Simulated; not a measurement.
# Cubic perovskite-type KMgH3, displaced supercell (135 atoms): cheaper and dearer calculations compared, part 2 of 3

One fixed geometry of cubic perovskite-type KMgH3, displaced supercell (135 atoms) is solved on a ladder of settings. A setting counts as converged where the r.m.s. difference of forces stays under 1 % of the r.m.s. force.

Kohn-Sham DFT, PBE, PAW (set soft_2), plane waves.

The cell: 27 K, 27 Mg and 81 H. The Brillouin zone is sampled at Γ only, in a cell whose shortest periodic width is 12 Å.

So far. Step 3 (Cutoff 250 eV): Forces differ from the reference by 3.2 meV/Å r.m.s., 1.6 % of their size, over a tolerance of 1 %; the energy by +100 meV/atom, the pressure by +0.26 GPa and the gap by -0.011 eV. The setting is coarser than the default on purpose. Step 4 (Support functions high): Forces differ from the reference by 0.16 meV/Å r.m.s., 0.079 % of their size, well within a tolerance of 1 %; the energy by -1.2 meV/atom.

### Step 5. Charge +1 (smearing 0.025 eV, spin polarised)

One electron is taken out with the atoms held, which probes the frontier levels; spin is allowed. Besides, the occupations change to fermi-dirac smearing of 0.025 eV.

This step: Kohn-Sham DFT, PBE, PAW (set soft_2), plane waves.

input.yaml reads:

```yaml
crystal:
  lattice:
    - [12.075, 0.0, 0.0]
    - [0.0, 12.075, 0.0]
    - [0.0, 0.0, 12.075]
  atoms:
    [... the 135 atom lines of step 2 ...]
total_charge: 1
kpoints:
  mp_grid: { grid: [1, 1, 1] }
hamiltonian:
  xc: pbe
scf:
  occupations: { method: fermi_dirac, width: 0.025 }
  lower_state_search: "off"
output:
  forces: true
  stress: true
  populations: intrinsic
  dos:
    method: { smearing: { sigma: 0.08 } }
    de: 0.1
    projected: { site_lists: { H: [H], K: [K], Mg: [Mg] } }
  eigenvalues: true
  write_density: true
  write_potential: true
  volumetric_format: npy
magnetization:
  spin_polarized: true
```

The run is started by

```sh
$ dft run input.yaml --threads 8 --pin off --max-ram 15872MiB --backend cpu --events-out ev --progress --plain --runs-dir out
```

Numbers of over 12 decimals in the logs are rounded to 6 here.

What it wrote:

```text
[...]
Crystal: 135 atoms, lattice volume = 1760.603 Å³
Basis set: ecut = 420 eV, 34457 PW (Γ), exchange–correlation on 162×162×162 points (8 copies of the dense FFT grid, shifted against one another)
Bands: 432, of which v1, the nominal top of the filled ones, is band 297 counted from 1 (296 counted from 0)
Symmetry: 1 space group operations
[...]
k-points: 1
[...]
SCF iter   1: F=—  HF=-94807.381993 eV  |F-HF|=—  |Δ(HF+E_count)|=         —  Δρ=3.02e-2 (↑3.02e-2 ↓3.02e-2)  dr2=6.37e1  dr2_m=0.00e0  M=0.000 μB ∫|m|=0.000 μB  β_m=0.30  ethr=3.10e-3  ⟨swp⟩=8.0  Hψ=2188  notcnv=0  defer=59
[...]
spin=Collinear: Resta preconditioning applied to the charge; magnetization (m = ρ↑ − ρ↓) channel mixes plain (no charge-response kernel on spin).
SCF iter   2: F=—  HF=-94794.900762 eV  |F-HF|=—  |Δ(HF+E_count)|=    1.25e1  Δρ=1.99e-2 (↑1.99e-2 ↓1.99e-2)  dr2=2.92e1  dr2_m=0.00e0  M=0.000 μB ∫|m|=0.000 μB  β_m=0.61  ethr=3.10e-3  ⟨swp⟩=2.0  Hψ=505  notcnv=0  defer=127
SCF iter   3: F=—  HF=-94785.050303 eV  |F-HF|=—  |Δ(HF+E_count)|=    9.85e0  Δρ=2.69e-3 (↑2.21e-3 ↓2.69e-3)  dr2=2.38e-1  dr2_m=1.06e-2  M=1.000 μB ∫|m|=1.000 μB  ethr=3.10e-3  ⟨swp⟩=2.0  Hψ=394  notcnv=0  defer=127
[...]
SCF iter  17: F=—  HF=-94785.236630 eV  |F-HF|=—  |Δ(HF+E_count)|=   5.99e-8  Δρ=8.66e-7 (↑8.66e-7 ↓8.60e-7)  dr2=1.23e-7  dr2_m=1.08e-11  M=0.000 μB ∫|m|=0.000 μB  β_m=0.58  ethr=1.37e-10  ⟨swp⟩=2.0  Hψ=714  notcnv=0  defer=254
SCF iter  18: F=-94785.236630 eV  HF=-94785.236630 eV  |F-HF|=2.17e-8  |Δ(HF+E_count)|=   4.61e-8  Δρ=3.78e-7 (↑3.78e-7 ↓3.76e-7)  dr2=3.30e-8  dr2_m=2.09e-12  M=0.000 μB ∫|m|=0.000 μB  ethr=1.69e-11  ⟨swp⟩=21.0  Hψ=7070  notcnv=0
SCF 1 converged in 18 iterations: F = -94785.236630 eV  dr2 = 3.30e-8
[...]
SCF converged after 18 iterations
Magnetization: 0.0000 μB (296.5000 up, 296.5000 down)
Absolute magnetization: 0.0000 μB (∫|ρ↑−ρ↓|, with the PAW one-centre terms)
[...]
Per-site moments (μB) at R_I (Å): [(-4.335050070092481e-9, 1.118978), (-5.8909012574477196e-9, 0.785715), (5.6155246206898995e-8, 0.841855), (4.647766580798674e-8, 0.788843), (8.735267410345878e-8, 0.800815), [...]
Free energy (F): -94785.236630 eV
[...]
Internal energy: -94785.157221 eV  (E = F + TS)
E sigma→0 (E₀):  -94785.196926 eV
Entropy (-TS):   -0.079409 eV (-0.588 meV/atom)
Fermi energy:    2.986382 eV
[...]
Σ components = -94785.236630   (vs F -94785.236630, Δ=0.00e0)
--- Forces (eV/Å), atoms counted from 1 ---
  atom   1  K      0.16322772    -0.01751423    -0.13834309
  atom   2  Mg     0.13077499     0.30116852    -0.56297078
  atom   3  H      0.04676650    -0.01094134    -0.04602053
  atom   4  H      0.13820868     0.05604662     0.06838547
[...]
atom 135  H      0.05943398    -0.14294274    -0.03748023
  max |Σ_I F_I| component: 6.81e-5 eV/Å
--- Stress (GPa, compression-positive) ---
        0.547346       0.007626      -0.005943
        0.007626       0.561171       0.007197
       -0.005943       0.007197       0.608313
  P = ⅓ Tr σ = 0.5723 GPa (5.723 kbar)
--- Band table (eV) ---
[...]
--- intrinsic populations: 135 sites ---
  site symbol       q [e]    m [muB]
     0      K      8.3230    -0.0000
     1     Mg      8.5837    -0.0000
     2      H      1.6850     0.0000
[...]
134      H      1.6826     0.0000
  spilling = 0.000000 (of n_electrons = 593.000000)
```

It took 12 s on 8 threads of AMD EPYC 9R45, shared host; peak memory 4 GiB.

The program notes that spin was on with no starting moments and the stability of the SCF solution was not settled.

Keys that differ from the reference: magnetization.spin_polarized = true, scf.lower_state_search = "off", scf.occupations.method = "fermi_dirac", scf.occupations.width = 0.025 and total_charge = 1.

Forces differ from the reference by 15 meV/Å r.m.s., 7.5 % of their size. It took 2.4 times the reference's time (shared host, so rough). The charged cell sits on a uniform background, and 10 levels, counted over both spins, are partly filled, with a moment of 0.00 μB; smearing, self-interaction or a start without moments can each leave the charge so.

Numbers from this run:

- free energy: -94785.2366 eV
- free energy per atom: -702.1129 eV/atom
- SCF cycles: 18
- pressure: 0.5723 GPa
- r.m.s. force component: 0.1916 eV/Å
- longest force: 1.086 eV/Å
- Fermi energy: 2.986 eV
- levels partly filled by over 2 per cent: 10

Length of the force by element:

| element | coordination | atoms | mean length of the force (eV/Å) | spread | least | most |
| --- | --- | --- | --- | --- | --- | --- |
| H | all | 81 | 0.224 | 0.123 | 0.0589 | 0.786 |
| K | all | 27 | 0.254 | 0.0988 | 0.098 | 0.487 |
| Mg | all | 27 | 0.482 | 0.221 | 0.144 | 1.09 |

Intrinsic-atomic-orbital charges by element:

```csv
element,coordination,atoms,mean charge (e),spread,least,most
H,all,81,-0.684,0.0049,-0.693,-0.667
K,all,27,0.676,0.0025,0.671,0.684
Mg,all,27,1.41,0.0041,1.40,1.42
```

Density of states as counts of states in windows of 1 eV (from the Fermi level), total and the larger projections:

```
from (eV)  to (eV)  total up  total down   H s  Mg s   K s    K p
      -18      -13       0.0         0.0   0.0   0.0   0.0    0.0
      -13      -12      81.0        81.0   1.3   0.5   0.4  159.8
      -12       -6       0.0         0.0   0.0   0.0   0.0    0.0
       -6       -5       1.0         1.0   0.8   0.5   0.7    0.0
       -5       -4       6.0         6.0   6.1   3.1   2.3    0.4
       -4       -3      18.6        18.6  23.7   9.1   3.2    1.0
       -3       -2       1.7         1.7   2.6   0.6   0.2    0.1
       -2       -1      45.6        45.6  83.5   1.8   2.5    0.6
       -1        0       7.3         7.3  14.2   0.0   0.0    0.0
        0        1       0.8         0.8   1.5   0.0   0.0    0.0
        1        3       0.0         0.0   0.0   0.0   0.0    0.0
        3        4       8.0         8.0   1.3   9.7   3.5    0.0
        4        5      12.0        12.0   1.7   2.2  10.1    0.0
```

The curve was stored every 0.10 eV, coarse against its broadening of 0.08 eV, so these counts are rough.

The stored curve holds about 322 of the 593 electrons; the rest, give or take the few that broadening carries across the Fermi level, lie in deeper levels below its range.

The levels nearest the highest filled one (over half full), pooled over k-points and spins:

| level less the highest filled one (eV) | occupation |
| --- | --- |
| -0.0173 | 0.903 |
| -0.0173 | 0.903 |
| -0.0082 | 0.866 |
| -0.0082 | 0.866 |
| 0 | 0.824 |
| 0 | 0.824 |
| 3.58 | 0 |
| 3.58 | 0 |
| 3.63 | 0 |
| 3.63 | 0 |
| 3.64 | 0 |
| 3.64 | 0 |

Valence density in the ac plane at fractional y = 0.159, with atoms of Mg and H within 0.2 Å of it. It is the smooth field of the valence electrons, not physical close to the nuclei.

Ten steps, logarithmic in the rise over the least value, from '0' (0 e/Å³) to '9' (22 e/Å³), each cell a mean:
```
0000122100000001221000000012321000
0000111000000000110000000001110000
1100244100111001453001111002431001
3211699511233113897212332127973112
3211487411232102686111221126872012
1100121000011000111000000001210001
0000111100000001121000000001110000
0000133200000001332100000012321000
0000122100000001232000000012321000
0000011000000000111000000001110000
1100144100111101342001111002431011
3211699511233113897212332127983123
3211587401232113786111221116872112
1000011000000000121000000001110000
0000111100000001111000000001211000
0000233200000001332100000012331000
0000133100000001232100000002321000
0000111100000000111000000000110000
1101365101111002552001111002441011
3212798411332116996112332116984123
3211576201232114774011331115873112
1000011000010000111000110001210000
0000121100000001221000000001111000
0001233100000001332100000012331000
```
Columns run along a (12.1 Å), rows up along c (12.1 Å). Atoms in or near the plane, at fractional coordinates: Mg at (0.16, 0.17), H at (0.16, 0.00), H at (0.00, 0.17), Mg at (0.16, 0.50), H at (0.17, 0.33), H at (0.00, 0.50), Mg at (0.17, 0.83), H at (0.17, 0.67), H at (0.00, 0.83), Mg at (0.49, 0.17), H at (0.50, 0.01), H at (0.32, 0.17), Mg at (0.50, 0.50), H at (0.50, 0.33) and more.

Electrostatic potential energy in the ac plane at fractional y = 0.159, with atoms of Mg and H within 0.2 Å of it. With pseudopotentials it is smooth inside the atoms' cores, unlike the true potential.

Ten even steps from '0' (-58 eV) to '9' (7 eV), each cell a mean:
```
9999978999999999889999999999689999
9999999999999999999999999999999999
9998755799999998646899999987568999
4898300489857986001798459972016897
6898411589868997213799789973126898
9999877899999999878999999998778999
9999999999999999999999999999999999
9999965999999999648999999998579999
9999977999999999879999999999689999
9999999999999999999999999999999999
9998756799999998657899999987568999
5897300489846985102799549972006896
7998411589978986203799879973126897
9999878899999998778999999998788999
9999999999999999999999999999999999
9999955999999999648999999998469999
9999977999999999879999999999789999
9999988999999999999999999999999999
9998645799999987557899999987568999
4897100589648983003899559973005896
7998423789879985215899779984126898
9999888999999998778999999998778999
9999999999999999989999999999999999
9999846999999999548999999998479999
```
Columns run along a (12.1 Å; values clipped at the 3rd and 97th percentile), rows up along c (12.1 Å). Atoms in or near the plane, at fractional coordinates: Mg at (0.16, 0.17), H at (0.16, 0.00), H at (0.00, 0.17), Mg at (0.16, 0.50), H at (0.17, 0.33), H at (0.00, 0.50), Mg at (0.17, 0.83), H at (0.17, 0.67), H at (0.00, 0.83), Mg at (0.49, 0.17), H at (0.50, 0.01), H at (0.32, 0.17), Mg at (0.50, 0.50), H at (0.50, 0.33) and more.

### Step 6. Functional revPBE

This functional strengthens the gradient correction of exchange, which tends to weaken binding against PBE.

This step: Kohn-Sham DFT, revPBE, PAW (set soft_2), plane waves.

input.yaml, the sections that differ from step 5:

```yaml
hamiltonian:
  xc: revpbe
scf:
  occupations: { method: fixed }
output:
  forces: true
  stress: true
  populations: true
  dos:
    method: { smearing: { sigma: 0.1 } }
    de: 0.1
    projected: { site_lists: { H: [H], K: [K], Mg: [Mg] } }
  eigenvalues: true
# crystal, kpoints: as in step 5
# total_charge: removed
# magnetization: removed
```

What it wrote:

```text
[...]
Crystal: 135 atoms, lattice volume = 1760.603 Å³
Basis set: ecut = 420 eV, 34457 PW (Γ), exchange–correlation on 162×162×162 points (8 copies of the dense FFT grid, shifted against one another)
Bands: 432, of which v1, the nominal top of the filled ones, is band 297 counted from 1 (296 counted from 0)
Symmetry: 1 space group operations
[...]
k-points: 1
[...]
SCF iter   1: F=—  HF=-94922.709841 eV  |F-HF|=—  |Δ(HF+E_count)|=         —  Δρ=3.50e-3  dr2=1.59e-1  ethr=1.77e-3  ⟨swp⟩=5.0  Hψ=1357  notcnv=0  defer=128
[...]
SCF iter   6: F=—  HF=-94922.624292 eV  |F-HF|=—  |Δ(HF+E_count)|=   4.19e-6  Δρ=5.03e-6  dr2=3.62e-7  ethr=1.01e-9  ⟨swp⟩=2.0  Hψ=598  notcnv=0  defer=133
SCF iter   7: F=-94922.624292 eV  HF=-94922.624292 eV  |F-HF|=1.74e-8  |Δ(HF+E_count)|=   5.17e-7  Δρ=1.08e-6  dr2=1.78e-8  ethr=1.68e-11  ⟨swp⟩=23.0  Hψ=3357  notcnv=0
SCF 1 converged in 7 iterations: F = -94922.624292 eV  dr2 = 1.78e-8
[...]
SCF converged after 7 iterations
Free energy (F): -94922.624292 eV
[...]
Internal energy: -94922.624292 eV  (E = F + TS)
E sigma→0 (E₀):  -94922.624292 eV
Fermi energy:    3.071356 eV
[...]
Σ components = -94922.624292   (vs F -94922.624292, Δ=0.00e0)
--- Forces (eV/Å), atoms counted from 1 ---
  atom   1  K      0.17368369    -0.04194768    -0.14290716
  atom   2  Mg     0.12147601     0.28365753    -0.60538007
  atom   3  H      0.04720251    -0.00255810    -0.03945841
  atom   4  H      0.14791906     0.06758147     0.08019309
[...]
atom 135  H      0.06470856    -0.15577534    -0.03920833
  max |Σ_I F_I| component: 1.06e-4 eV/Å
--- Stress (GPa, compression-positive) ---
        1.547235       0.007572      -0.006647
        0.007572       1.561421       0.005383
       -0.006647       0.005383       1.609531
  P = ⅓ Tr σ = 1.5727 GPa (15.727 kbar)
--- Band table (eV) ---
[...]
--- Löwdin populations: 135 sites ---
  site symbol       q [e]
     0      K      8.3264
     1     Mg      8.5613
     2      H      1.6583
[...]
134      H      1.6602
  spilling = 0.005727 (of n_electrons = 594.000000)
```

Run time: 4.9 s. Hardware: 8 threads; peak memory 2.4 GiB.

Forces differ from the reference by 4.6 meV/Å r.m.s., 2.3 % of their size; the pressure by +1.4 GPa and the gap by +0.15 eV.

### Step 7. Another setting: scf.n_extra_bands = 32

Changed here: scf.n_extra_bands = 32.

This step: Kohn-Sham DFT, PBE, PAW (set soft_2), plane waves.

Edit input.yaml of step 6 so:

```diff
@@ -10,5 +10,6 @@
 hamiltonian:
-  xc: revpbe
+  xc: pbe
 scf:
   occupations: { method: fixed }
+  n_extra_bands: 32
 output:
@@ -16,3 +17,3 @@
   stress: true
-  populations: true
+  populations: intrinsic
   dos:
```

What it wrote:

```text
[...]
Crystal: 135 atoms, lattice volume = 1760.603 Å³
Basis set: ecut = 420 eV, 34457 PW (Γ), exchange–correlation on 162×162×162 points (8 copies of the dense FFT grid, shifted against one another)
Bands: 329, of which v1, the nominal top of the filled ones, is band 297 counted from 1 (296 counted from 0)
Symmetry: 1 space group operations
[...]
k-points: 1
[...]
SCF iter   1: F=—  HF=-94782.197546 eV  |F-HF|=—  |Δ(HF+E_count)|=         —  Δρ=4.36e-4  dr2=6.70e-3  ethr=1.77e-3  ⟨swp⟩=5.0  Hψ=1241  notcnv=0  defer=24
[...]
SCF iter   5: F=—  HF=-94782.203225 eV  |F-HF|=—  |Δ(HF+E_count)|=   3.22e-6  Δρ=3.64e-6  dr2=1.87e-7  ethr=9.58e-10  ⟨swp⟩=2.0  Hψ=575  notcnv=0  defer=30
SCF iter   6: F=-94782.203225 eV  HF=-94782.203225 eV  |F-HF|=1.22e-8  |Δ(HF+E_count)|=   5.97e-8  Δρ=1.05e-6  dr2=1.67e-8  ethr=1.68e-11  ⟨swp⟩=21.0  Hψ=2123  notcnv=0
SCF 1 converged in 6 iterations: F = -94782.203225 eV  dr2 = 1.67e-8
[...]
SCF converged after 6 iterations
Free energy (F): -94782.203225 eV
[...]
Internal energy: -94782.203225 eV  (E = F + TS)
E sigma→0 (E₀):  -94782.203225 eV
Fermi energy:    3.010508 eV
[...]
Σ components = -94782.203225   (vs F -94782.203225, Δ=0.00e0)
--- Forces (eV/Å), atoms counted from 1 ---
  atom   1  K      0.16736389    -0.03850884    -0.13654379
  atom   2  Mg     0.11931124     0.27721126    -0.59390384
  atom   3  H      0.04699866    -0.00287172    -0.03814077
  atom   4  H      0.14486983     0.06676073     0.07848269
[...]
atom 135  H      0.06398103    -0.15304946    -0.03670627
  max |Σ_I F_I| component: 7.66e-5 eV/Å
--- Stress (GPa, compression-positive) ---
        0.145767       0.007881      -0.006426
        0.007881       0.159743       0.005507
       -0.006426       0.005507       0.207430
  P = ⅓ Tr σ = 0.1710 GPa (1.710 kbar)
--- Band table (eV) ---
[...]
--- intrinsic populations: 135 sites ---
  site symbol       q [e]
     0      K      8.3249
     1     Mg      8.5860
     2      H      1.6943
[...]
134      H      1.6927
  spilling = -0.000000 (of n_electrons = 594.000000)
```

Elapsed: 4 s, on 8 threads; peak memory 2 GiB; 28 s of CPU time.

Forces differ from the reference by 0.003 meV/Å r.m.s., 0.0016 % of their size.

### Step 8. All settings compared

Each row is set against the plane-wave reference (Kohn-Sham DFT, PBE, PAW (set soft_2), plane waves; r.m.s. force component 0.199 eV/Å). Energies are set beside the reference only for runs with its functional, potentials and electron count. The program adds a Pulay correction for the finite basis to its stress, so pressure follows the cutoff otherwise than in a code without one. Times are for 8 threads of AMD EPYC 9R45, shared host. The reference's time includes grids, which some other runs skip.

| run | Δ force, r.m.s. (meV/Å) | share of r.m.s. force (%) | Δ energy (meV/atom) | Δ pressure (GPa) | Δ gap (eV) | cycles | time | host memory (GiB) |
| --- | --- | --- | --- | --- | --- | --- | --- | --- |
| reference | - | - | - | - | - | 7 | 5.2 s | 2.4 |
| cutoff 250 eV | 3.20 | 1.61 | 100 | 0.260 | -0.0107 | 7 | 2.7 s | 1.3 |
| support functions high | 0.158 | 0.0792 | -1.24 | -0.0074 | -4.0e-4 | 13 | 60 s | 5.5 |
| charge +1 (smearing 0.025 eV, spin polarised) | 14.9 | 7.46 | - | - | - | 18 | 12 s | 4.0 |
| functional revPBE | 4.65 | 2.33 | - | 1.40 | 0.145 | 7 | 4.9 s | 2.4 |
| scf.n_extra_bands = 32 | 0.003 | 0.0016 | 0 | 0 | 0 | 6 | 4 s | 2.0 |

[end of part 2 of 3]

[Logs are printed without paths, hosts, clocks, repeated set-up lines and the standing remarks that a program may print on its own settings, such as how far it seeks lower states.]

[Hosts, paths, dates, database ids (printed as entryN), source tags and the programs' standing remarks are cut or masked in the printed files.]
